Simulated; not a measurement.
# V_O (+1) in a 128-atom cell of ZnO (P6_3mc), part 2 of 2

One charge state (+1) of a vacancy in ZnO (P6_3mc), run in a cell of 128 host atoms with 1 O taken out.

Plane-wave PAW DFT, PBEsol and HSE06 form with 0.375 exact exchange; relaxation and single points of a defect supercell at fixed charge in a uniform background.

So far. Step 5 (Single point): Under HSE06 form with 0.375 exact exchange at the zone centre alone, the highest filled state is spin up, spread over 13 of 127 atoms, and the lowest empty one, 1.13 eV above it, is spin down, spread over 53 of 127 atoms.

## Step 5: Single point (continued)

Contact couplings A = (2/3) μ0 ge μB gN μN ρs / (2S h), for each element's most abundant magnetic isotope:

| atom | isotope | distance from the centre (Å) | contact spin density (e/Å³) | A (MHz) |
| --- | --- | --- | --- | --- |
| Zn8 | 67Zn | 2.17 | 1.76 | 73.1 |
| Zn116 | 67Zn | 2.17 | 1.76 | 73.1 |
| Zn86 | 67Zn | 2.17 | 1.69 | 70.3 |
| Zn20 | 67Zn | 2.26 | 0.884 | 36.7 |
| O78 | 17O | 3.21 | 0.332 | -29.8 |

Spin density in the ab plane at fractional z = 0.500, through the centre, with atoms of Zn and O within 0.45 Å of it.

Ten even steps from '0' (-0.001 e/Å³) to '9' (0.057 e/Å³), each cell a mean:
```
0000000000000000000000000000000000000000000
0000000000000000000000000000000000000000000
0000000000000000000000000000000000000000000
0000000000000000000000000000000000000000000
0000000000000000000000000000000000000000000
0000000000000000000000000000000000000000000
0000000000000000000000000000000000000000000
0000000000000000000000000000000000000000000
0000000000000000000000000000000000000000000
0000000000000000000000000000000000000000000
0000000000000000000000000000000000000000000
0000000000000000000000111100000000000000000
0000000000000000000012344321000000000000000
0000000000000000000124577653100491100000000
0000000000000000001235688765210120000000000
0000000000000000001234666653010000000000000
0000000000000000001112333332110000000000000
0000000000000000001210001110000000000000000
0000000000000000000001210000000000000000000
0000000000000000000003620000000000000000000
0000000000000000000001100000000000000000000
0000000000000000000000000000000000000000000
0000000000000000000000000000000000000000000
0000000000000000000000000000000000000000000
```
Columns run along a (15.4 Å), rows up along b (15.4 Å). Atoms in or near the plane, at fractional coordinates: Zn at (0.21, 0.04), Zn at (0.45, 0.28), Zn at (0.17, 0.33), Zn at (0.42, 0.08), O at (0.05, 0.39), O at (0.31, 0.14), O at (0.01, 0.18), O at (0.26, 0.43), Zn at (0.21, 0.54), Zn at (0.46, 0.79), Zn at (0.17, 0.83), Zn at (0.42, 0.58), O at (0.05, 0.89), O at (0.30, 0.64) and more.

## Step 6: Single point

The energy is taken again at one point at (¼, ¼, ¼), on the same structure.

The sampling is now one point at (¼, ¼, ¼).

qp1_M1.hybq/input.yaml reads:

```yaml
crystal:
  checkpoint: "../qp1_M1.hrelax.run"
  host: checkpoint
total_charge: 1
basis:
  ecutwfc: 420
  xc_grid: 2
hamiltonian:
  xc: { preset: hse06, exx: 0.375 }
kpoints:
  mp_grid: { grid: [1, 1, 1], shift: [0.25, 0.25, 0.25] }
magnetization:
  spin_polarized: true
  initial_magnetization: 1
  spin_locking: { lock_magnetization: hard }
scf:
  occupations: { method: fixed }
  max_iter: 60
output:
  forces: true
  charged_corrections:
    epsilon: [5.35, 5.35, 5.38]
    static_epsilon: [10.39, 10.39, 11.4]
    defect_position: [0.553438, 0.386771, 0.5]
  eigenvalues: true
checkpoint:
  read: "../qp1_M1.hrelax.run"
  write: "../qp1_M1.hybq.run"
  compress: false
  write_wavefunctions: false
  write_every: 100000
```

On the command line:

```sh
> dft run input.yaml --threads 10 --pin off --max-ram 65945MiB --backend cuda --events-out ev --progress --plain --runs-dir out
```

Wall time 83 s (1 × NVIDIA H100 80GB HBM3 with 10 threads of AMD EPYC 7R13 (Zen 3), shared host); peak memory 7.1 GiB.

Under HSE06 form with 0.375 exact exchange at one point at (¼, ¼, ¼) the largest force component on this structure is 0.20 eV/Å, so it isn't at rest in these settings. Filled and empty levels lie 1.61 eV apart.

The largest moments in the atoms' spheres: O95 0.02, O78 0.02, O126 0.02, O12 0.02, O120 0.02, O73 0.02 μB.

From the caveats of place-levels on the HSE06 form with 0.375 exact exchange run of this state at one point at (¼, ¼, ¼), each cut to its opening words:

- charge +1 (1 μB): how wide its charge is, is not read beside other atoms or cores, and a band state would take no correction
- charge +1 (1 μB): flagged: stability check not made

## Step 7: Outcome

- charge: +1
- total moment: 1.00 μB, locked in the input
- energy gained in the first finished relaxation of this state as set up: 2.03 eV, from the randomly displaced start
- largest displacement from the ideal sites (HSE06 form with 0.375 exact exchange): 0.27 Å, counted against the far atoms
- atoms nearest to the centre (HSE06 form with 0.375 exact exchange): Zn 2.17, Zn 2.17, Zn 2.17, Zn 2.26, O 3.21, O 3.21, O 3.21, O 3.22, O 3.22, O 3.22, Zn 3.24, O 3.25, O 3.25, O 3.25 Å
- states at the filling edge (PBEsol, 2×2×2 shifted mesh): highest filled above lowest empty
- largest moment in an atom's sphere (PBEsol, 2×2×2 shifted mesh): 0.02 μB on O93, 3.2 Å from the centre; 7 or more others come within a tenth of that
- highest filled state at the first k-point (HSE06 form with 0.375 exact exchange, zone centre alone): spin up, spread over 13 of 127 atoms
- lowest empty state at the first k-point (HSE06 form with 0.375 exact exchange, zone centre alone): 1.13 eV above it, spin down, spread over 53 of 127 atoms
- largest moment in an atom's sphere (HSE06 form with 0.375 exact exchange, zone centre alone): 0.02 μB on O95, 3.2 Å from the centre; 2 others come within a tenth of that
- largest contact hyperfine coupling (HSE06 form with 0.375 exact exchange, zone centre alone): 73 MHz (67Zn, Zn8)
- largest moment in an atom's sphere (HSE06 form with 0.375 exact exchange, one point at (¼, ¼, ¼)): 0.02 μB on O95, 3.2 Å from the centre; 6 others come within a tenth of that

What this shows: At charge +1 the cell relaxes by 2.03 eV from its start (a figure that depends in part on that start) in its first finished relaxation; after the last one (HSE06 form with 0.375 exact exchange) atoms stand up to 0.27 Å from the ideal sites; at the first k-point (HSE06 form with 0.375 exact exchange, zone centre alone) the highest filled state is spread over 13 of 127 atoms and the lowest empty one lies 1.13 eV above it. place-levels (HSE06 form with 0.375 exact exchange) holds charge +1 at 1 μB, and puts (+2/+1) at 2.69 eV (no change of the lowest state) and (+1/0) at 2.23 eV (no change of the lowest state) above the valence top, with a gap of 3.40 eV. The energy fell by 2.034 eV from the randomly displaced start; against the sites as typed, Zn20 ends farthest off, by 0.15 Å, once the mean shift is taken out. Under PBEsol at a 2×2×2 shifted mesh, the highest filled level lies above the lowest empty one, over k-points or spin channels, which fixed occupations don't describe. Under HSE06 form with 0.375 exact exchange, first to last step the energy falls by 0.034 eV; the largest move, 0.12 Å, is that of Zn20. Keep in mind (HSE06 form with 0.375 exact exchange results): sampling at the zone centre alone can move energies of charged and open-shell states by tenths of an eV or more in cells of this size.

[Logs are printed without paths, hosts, clocks, repeated set-up lines and the standing remarks that a program may print on its own settings, such as how far it seeks lower states.]

[Hosts, paths, dates, database ids (printed as entryN), source tags and the programs' standing remarks are cut or masked in the printed files.]

[A defect's name tells the site on which it was built; relaxed atoms can leave that site.]

[For some hosts the program warned that the k-mesh of the response run may be too coarse for force constants and the static dielectric constant; such warnings are not shown here.]
